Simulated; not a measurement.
# A ladder of settings on glassy CaAl2SiO6 (160 atoms)

One fixed geometry of glassy CaAl2SiO6 (160 atoms) is solved on a ladder of settings. A setting counts as converged where the r.m.s. difference of forces stays under 1 % of the r.m.s. force.

Calculated with an electronic-structure code; Kohn-Sham DFT, PBE, PAW (set soft_2), plane waves.

**What experiment says.** A Ca0.33Al0.67Si0.33O2 glass plate was measured by high-energy x-ray diffraction at 20 K and the Si-O distance was fitted in the PDF (“Polyhedral units and network connectivity in calcium aluminosilicate glasses from high-energy x-ray diffraction”, 2000, arxiv:cond-mat/0007490): nearest Si–O distance 1.6 Å; nearest Al–O distance 1.75 Å; number of O about Al 3.95; nearest Ca–O distance 2.34 Å; number of O about Ca 5.3.

**1. Starting point**

The cell holds 160 atoms: 32 Al, 16 Ca, 96 O and 16 Si. Cell: a = 12.599 Å, b = 12.599 Å, c = 12.599 Å, α = 90.0°, β = 90.0°, γ = 90.0°. 160 atoms (32 Al, 16 Ca, 96 O, 16 Si) placed at random at 2.9 g/cm³, melted at 4500 K for 20 ps at fixed volume with the Morse and Coulomb pair potential with partial charges (Pedone, Malavasi, Menziani, Cormack and Segre, J. Phys. Chem. B 110, 11780 (2006)). Quenched from 4500 K to 300 K at 20 K/ps and fixed volume, held 5 ps.

What the set-up can't give: The quench rate of 20 K/ps is many orders above laboratory rates, so the cell is likely richer in defects and strain than a real sample. The starting topology of bonds comes from the classical model, and needn't be the one that DFT or experiment would give. Only the Γ point is sampled, in a cell whose shortest periodic width is 13 Å.

**2. Plane-wave single point**

This run is the reference for what follows, at a cutoff of 420 eV.

The input, input.yaml:

```yaml
crystal:
  lattice:
    - [12.5986, 0.0, 0.0]
    - [0.0, 12.5986, 0.0]
    - [0.0, 0.0, 12.5986]
  atoms:
    - { symbol: Al, position: [0.78385, 0.82443, 0.82247] }
    - { symbol: Al, position: [0.31551, 0.63503, 0.79234] }
    - { symbol: Al, position: [0.88939, 0.13568, 0.24024] }
    - { symbol: Al, position: [0.41823, 0.24451, 0.2419] }
    - { symbol: Al, position: [0.86191, 0.1382, 0.76397] }
    - { symbol: Al, position: [0.17794, 0.78415, 0.67079] }
    - { symbol: Al, position: [0.28415, 0.37545, 0.44509] }
    - { symbol: Al, position: [0.16421, 0.42197, 0.1446] }
    - { symbol: Al, position: [0.82584, 0.55921, 0.46712] }
    - { symbol: Al, position: [0.55435, 0.14155, 0.40306] }
    - { symbol: Al, position: [0.00448, 0.57289, 0.06673] }
    - { symbol: Al, position: [0.09951, 0.71388, 0.2681] }
    - { symbol: Al, position: [0.42658, 0.13386, 0.77771] }
    - { symbol: Al, position: [0.19913, 0.23394, 0.83714] }
    - { symbol: Al, position: [0.19903, 0.15899, 0.06928] }
    - { symbol: Al, position: [0.48434, 0.96298, 0.59903] }
    - { symbol: Al, position: [0.90087, 0.86888, 0.23483] }
    - { symbol: Al, position: [0.59305, 0.1525, 0.92118] }
    - { symbol: Al, position: [0.62767, 0.18734, 0.63013] }
    - { symbol: Al, position: [0.38359, 0.27416, 0.9816] }
    - { symbol: Al, position: [0.23828, 0.04092, 0.71729] }
    - { symbol: Al, position: [0.53574, 0.77118, 0.43612] }
    - { symbol: Al, position: [0.78334, 0.19131, 0.45819] }
    - { symbol: Al, position: [0.13406, 0.21064, 0.27753] }
    - { symbol: Al, position: [0.71607, 0.74644, 0.61316] }
    - { symbol: Al, position: [0.65266, 0.98913, 0.72629] }
    - { symbol: Al, position: [0.58847, 0.89561, 0.95139] }
    - { symbol: Al, position: [0.30379, 0.61547, 0.06304] }
    - { symbol: Al, position: [0.36361, 0.17157, 0.58675] }
    - { symbol: Al, position: [0.76449, 0.52646, 0.11078] }
    - { symbol: Al, position: [0.68474, 0.57586, 0.83721] }
    - { symbol: Al, position: [0.32475, 0.8503, 0.45961] }
    [... 122 atom lines left out ...]
    - { symbol: Si, position: [0.34489, 0.98578, 0.96392] }
    - { symbol: Si, position: [0.03932, 0.39627, 0.917] }
    - { symbol: Si, position: [0.92673, 0.02198, 0.55256] }
    - { symbol: Si, position: [0.29355, 0.02354, 0.26859] }
    - { symbol: Si, position: [0.67554, 0.43838, 0.62677] }
    - { symbol: Si, position: [0.96728, 0.80058, 0.98874] }
kpoints:
  mp_grid: { grid: [1, 1, 1] }
hamiltonian:
  xc: pbe
scf:
  occupations: { method: fermi_dirac, width: 0.05 }
output:
  forces: true
  stress: true
  populations: true
  dos:
    method: { smearing: { sigma: 0.15 } }
    de: 0.1
    projected: { site_lists: { Al: [Al], Ca: [Ca], O: [O], Si: [Si] } }
  eigenvalues: true
  write_density: true
  write_potential: true
  volumetric_format: npy
```

The run is started by

```sh
$ dft run input.yaml --threads 16 --pin off --max-ram 31232MiB --backend cpu --events-out ev --progress --plain --runs-dir out
```

Numbers of over 12 decimals in the logs are rounded to 6 here.

Output:

```text
Engine: dft, aarch64-unknown-linux-gnu
Pseudopotentials: kind: paw
Pseudopotential: Al, paw, valence charge 3, recommended cutoff 420 eV (normal), Al.paw
Pseudopotential: Ca, paw, valence charge 10, recommended cutoff 420 eV (normal), Ca.paw
Pseudopotential: O, paw, valence charge 6, recommended cutoff 420 eV (normal), O.paw
Pseudopotential: Si, paw, valence charge 4, recommended cutoff 420 eV (normal), Si.paw
[... 5 lines on functional and potentials left out ...]
Crystal: 160 atoms, lattice volume = 1999.709 Å³
Basis set: ecut = 420 eV, 39127 PW (Γ), exchange–correlation on 180×180×180 points (8 copies of the dense FFT grid, shifted against one another)
Bands: 608, of which v1, the nominal top of the filled ones, is band 448 counted from 1 (447 counted from 0)
Symmetry: 1 space group operations
Space group: P1 (ITA 1), of the structure as read, at distance tolerance 1.3e-4 Å
k-points: 1
[... 9 lines on functional and potentials left out ...]
Initial density: superposition of atomic densities (neutral atoms: chi_scale 0, normalization atom), corrected by the library's trained network
Initial wavefunctions: pseudopotential atomic-orbital guess
Functional: x = pbe(κ = 0.804, μ = 0.219515), c = pbe(β = 0.066725)
SCF iter   1: F=—  HF=-111127.617116 eV  |F-HF|=—  |Δ(HF+E_count)|=         —  Δρ=2.11e-3  dr2=1.22e-1  ethr=1.77e-3  ⟨swp⟩=6.0  Hψ=2666  notcnv=0  defer=140
preconditioner: auto → Resta (q_TF=auto, 2.387 Å⁻¹)  ε∞=3.5  [insulator: Δε(μ)=3.210 eV  Ē_g=15.488 eV  σ=0.050 eV  W_gap=1.00  n_scr=460 (ndim 8)  ℏωp=24.4 eV  f_vac=0.064  D(μ)=0.00/eV (n_scr^D=0)  ε∞_Penn≈3.5]
SCF iter   2: F=—  HF=-111127.623111 eV  |F-HF|=—  |Δ(HF+E_count)|=   5.99e-3  Δρ=1.18e-3  dr2=3.08e-2  ethr=1.36e-5  ⟨swp⟩=2.0  Hψ=1132  notcnv=0  defer=140
SCF iter   3: F=—  HF=-111127.626833 eV  |F-HF|=—  |Δ(HF+E_count)|=   3.72e-3  Δρ=5.33e-4  dr2=8.85e-3  ethr=3.44e-6  ⟨swp⟩=2.0  Hψ=794  notcnv=0  defer=140
SCF iter   4: F=—  HF=-111127.627344 eV  |F-HF|=—  |Δ(HF+E_count)|=   5.11e-4  Δρ=1.74e-4  dr2=7.07e-4  ethr=9.87e-7  ⟨swp⟩=2.0  Hψ=753  notcnv=0  defer=140
SCF iter   5: F=—  HF=-111127.627455 eV  |F-HF|=—  |Δ(HF+E_count)|=   1.11e-4  Δρ=1.06e-4  dr2=2.11e-4  ethr=7.90e-8  ⟨swp⟩=2.0  Hψ=753  notcnv=0  defer=140
SCF iter   6: F=—  HF=-111127.627490 eV  |F-HF|=—  |Δ(HF+E_count)|=   3.52e-5  Δρ=4.10e-5  dr2=3.23e-5  ethr=2.36e-8  ⟨swp⟩=2.0  Hψ=758  notcnv=0  defer=140
SCF iter   7: F=—  HF=-111127.628462 eV  |F-HF|=—  |Δ(HF+E_count)|=   9.72e-4  Δρ=1.46e-5  dr2=4.21e-6  ethr=3.60e-9  ⟨swp⟩=2.0  Hψ=1056  notcnv=0  defer=151
SCF iter   8: F=—  HF=-111127.628465 eV  |F-HF|=—  |Δ(HF+E_count)|=   2.32e-6  Δρ=8.23e-6  dr2=1.29e-6  ethr=4.69e-10  ⟨swp⟩=2.0  Hψ=794  notcnv=0  defer=151
SCF iter   9: F=—  HF=-111127.628465 eV  |F-HF|=—  |Δ(HF+E_count)|=   5.78e-7  Δρ=2.42e-6  dr2=1.18e-7  ethr=1.44e-10  ⟨swp⟩=2.0  Hψ=766  notcnv=0  defer=151
SCF iter  10: F=-111127.628465 eV  HF=-111127.628465 eV  |F-HF|=6.33e-9  |Δ(HF+E_count)|=   6.28e-8  Δρ=1.31e-6  dr2=3.15e-8  ethr=1.12e-11  ⟨swp⟩=22.0  Hψ=5518  notcnv=0
SCF 1 converged in 10 iterations: F = -111127.628465 eV  dr2 = 3.15e-8
  greatest PAW one-centre occupation: 0.995 electrons in one spin orbital (limit 2), on the Ca atom at site 46 (counted from 0), in its partial waves of l = 0
SCF converged after 10 iterations
Free energy (F): -111127.628465 eV
Harris-Foulkes:  -111127.628465 eV  (|F-HF|=6.33e-9)
Internal energy: -111127.628465 eV  (E = F + TS)
E sigma→0 (E₀):  -111127.628465 eV
Fermi energy:    7.009501 eV
--- Per-component energies (eV) ---
  E_band       = -3814.919155
  E_kinetic    = 23138.996515
  E_local      = -53853.269112  (includes V_loc(G=0)·N_el)
  E_nonlocal   = 6342.029536
  E_hartree    = 19440.582279
  E_xc         = -11559.498596
  E_vxc        = -13616.148470  (∫ρ·V_xc dr)
  E_paw        = -52150.174442  (= ΣΔE_a)
  E_vpaw       = -4707.935388  (= ΣTr[D̂ρ^β])
  E_aug_tail   = 0.242957  (compensation charges beyond the density's cutoff)
  E_ewald      = -42486.537603
  E_smearing   = -0.000000  (= −TS)
  E_closure    = 0.000000  (closes the sum)
  Σ components = -111127.628465   (vs F -111127.628465, Δ=0.00e0)
--- Forces (eV/Å), atoms counted from 1 ---
  atom   1  Al    -1.38173702    -0.28976019    -0.67380673
  atom   2  Al     0.20014626    -1.41798244     1.76764496
  atom   3  Al    -0.29521546    -0.48945940     1.57987130
  atom   4  Al    -2.79746950     0.22729919     0.92083768
  atom   5  Al    -0.04329178     1.09404346    -1.65950821
  atom   6  Al    -1.05335304     1.09927459     1.87590418
  atom   7  Al     1.36683853    -1.01382554    -3.46624858
  atom   8  Al     0.35007767     0.46329399     1.47473579
  atom   9  Al     0.59811636     1.25980469    -0.02443712
  atom  10  Al    -2.16705969    -1.02000650    -1.31974264
  atom  11  Al     0.85814071     0.36493495     0.82050309
  atom  12  Al    -0.48607710    -2.28336536    -1.36946794
  atom  13  Al     1.24993347    -1.48733841     1.88141678
  atom  14  Al     0.69128969    -1.02059394    -0.09893374
[...]
atom 159  Si    -1.16211560     0.76198847    -3.30999648
  atom 160  Si     0.46916744     1.49103836     0.96274996
  max |Σ_I F_I| component: 1.19e-4 eV/Å
--- Stress (GPa, compression-positive) ---
        7.776272       1.498780       1.891834
        1.498777       6.483033      -1.227035
        1.891827      -1.227027       2.308575
  P = ⅓ Tr σ = 5.5226 GPa (55.226 kbar)
--- Band table (eV) ---
  k-point 0: bands = ["-34.5217", "-34.3743", "-34.1505", "-34.1197", [... 592 levels ...], "14.3209", "14.3731", "14.3876", "14.4235", "14.4343", "14.4645", "14.5089", "14.5351", "14.5896", "14.5957", "14.6346", "14.6676"]
--- Löwdin populations: 160 sites ---
  site symbol       q [e]
     0     Al      1.7091
     1     Al      1.6907
     2     Al      1.7382
[...]
159     Si      2.2779
  spilling = 0.011976 (of n_electrons = 896.000000)
```

The job ended after 18 s (16 threads of Arm Neoverse V2, shared host; peak memory 3.4 GiB).

Numbers from this run:

| Quantity | Value |
| --- | --- |
| free energy | -111127.6285 eV |
| free energy per atom | -694.5477 eV/atom |
| SCF cycles | 10 |
| pressure | 5.523 GPa |
| r.m.s. force component | 1.234 eV/Å |
| longest force | 5.445 eV/Å |
| Fermi energy | 7.01 eV |
| gap (highest filled to lowest empty level) | 3.131 eV |
| spilling of the projection | 0.01198 |

The r.m.s. force component of 1.2 eV/Å and the pressure of 5.5 GPa set the scale for the differences below.

**3. Support functions high**

The cell is solved in localised support functions. Besides, the program derives a nominal cutoff of 631 eV for this run, against the reference's 420.

This step: Kohn-Sham DFT, PBE, PAW (set soft_2), localised support functions (high).

input.yaml, the sections that differ from step 2:

```yaml
scf:
  occupations: { method: fermi_dirac, width: 0.05 }
  eigensolver: { kind: { support_functions: { accuracy: high } } }
  max_iter: 150
output:
  forces: true
  stress: true
  populations: true
  dos:
    method: { smearing: { sigma: 0.08 } }
    de: 0.1
    projected: { site_lists: { Al: [Al], Ca: [Ca], O: [O], Si: [Si] } }
  eigenvalues: true
# crystal, kpoints, hamiltonian: as in step 2
```

Output:

```text
Warning: scf.eigensolver.kind.support_functions: disabling space-group detection — the functions' gradient is summed over unrotated k-points, so no spatial operation reduces the k-mesh or symmetrises the density; time reversal is kept, so that k and −k are solved as one point where they differ and the mesh holds both, and exact exchange and, on two spinor components, a DFT+U term hold to it where the run has them: [...]
Warning: basis.ecutwfc = 631 eV, auto-derived: no grid that the accuracy of the support functions lays serves the files at the lower one that their records recommend; a deck with other species or settings can derive another value
settings of this run that can trade accuracy for cost: scf.eigensolver.kind.support_functions [...]
[...]
Crystal: 160 atoms, lattice volume = 1999.709 Å³
Basis set: ecut = 631 eV, 71999 PW (Γ), exchange–correlation on 250×250×250 points (8 copies of the dense FFT grid, shifted against one another)
Bands: 538, of which v1, the nominal top of the filled ones, is band 448 counted from 1 (447 counted from 0)
Symmetry: 1 space group operations
k-points: 1
[...]
SCF iter   1: F=—  HF=-111104.740135 eV  |F-HF|=—  |Δ(HF+E_count)|=         —  Δρ=1.08e-1  dr2=2.63e2  ethr=1.00e-1
[...]
SCF iter  19: F=—  HF=-111128.350217 eV  |F-HF|=—  |Δ(HF+E_count)|=   4.58e-4  Δρ=7.75e-7  dr2=1.62e-8  ethr=4.75e-12  κ⁻¹=1.5e-5(r=7)
SCF iter  20: F=-111128.350551 eV  HF=-111128.350551 eV  |F-HF|=2.62e-10  |Δ(HF+E_count)|=   3.34e-4  Δρ=3.12e-7  dr2=3.34e-9  ethr=1.81e-12
SCF 1 converged in 20 iterations: F = -111128.356408 eV  dr2 = 3.34e-9
[...]
output.dos: on the support functions the solved levels are converged up to 4.527 eV from the Fermi level, so that the curves end at 4.068 eV, below the run's highest bands: a larger scf.n_extra_bands or scf.max_iter (beside forces or a stress its default or more) can extend them
SCF converged after 20 iterations
Stability not checked: this state was not tested for a lower state beside it, because the mixer in use, unlike msr1, does not test its closes by its own steps (another_mixer; see scf.mixing.algorithm and scf.lower_state_search)
Free energy (F): -111128.356408 eV
[...]
Internal energy: -111128.356408 eV  (E = F + TS)
E sigma→0 (E₀):  -111128.356408 eV
Fermi energy:    7.009628 eV
[...]
Σ components = -111128.356408   (vs F -111128.356408, Δ=0.00e0)
--- Forces (eV/Å), atoms counted from 1 ---
  atom   1  Al    -1.38246443    -0.28936799    -0.67368446
  atom   2  Al     0.20004831    -1.41814193     1.76900951
  atom   3  Al    -0.29587531    -0.48913422     1.58010673
  atom   4  Al    -2.79800546     0.22790235     0.92079276
[...]
atom 160  Si     0.46925451     1.49138292     0.96296204
  max |Σ_I F_I| component: 3.22e-4 eV/Å
--- Stress (GPa, compression-positive) ---
        7.775619       1.499272       1.892385
        1.499269       6.482317      -1.227166
        1.892378      -1.227158       2.306480
  P = ⅓ Tr σ = 5.5215 GPa (55.215 kbar)
--- Band table (eV) ---
[...]
--- Löwdin populations: 160 sites ---
  site symbol       q [e]
     0     Al      1.7096
     1     Al      1.6913
     2     Al      1.7387
[...]
159     Si      2.2784
  spilling = 0.012015 (of n_electrons = 896.000000)
[...]
```

Run time: 6.4 min. Hardware: 16 threads; peak memory 18 GiB; 1.7 h of CPU time.

The program notes that the band table was not solved further than the SCF left it and it switched symmetry off.

Keys that differ from the reference: support_functions.accuracy = "high" and scf.max_iter = 150.

Forces differ from the reference by 0.65 meV/Å r.m.s., 0.053 % of their size, well within a tolerance of 1 %; the energy by -4.5 meV/atom. It took 6.4 min and 20 cycles; the reference's time can't be set against it, since the two runs asked for unlike analyses. The two runs also began from different starting densities, which bears on cycles and time.

(Continued in part 2 of 4.)

[Logs are printed without paths, hosts, clocks, repeated set-up lines and the standing remarks that a program may print on its own settings, such as how far it seeks lower states.]

[Hosts, paths, dates, database ids (printed as entryN), source tags and the programs' standing remarks are cut or masked in the printed files.]
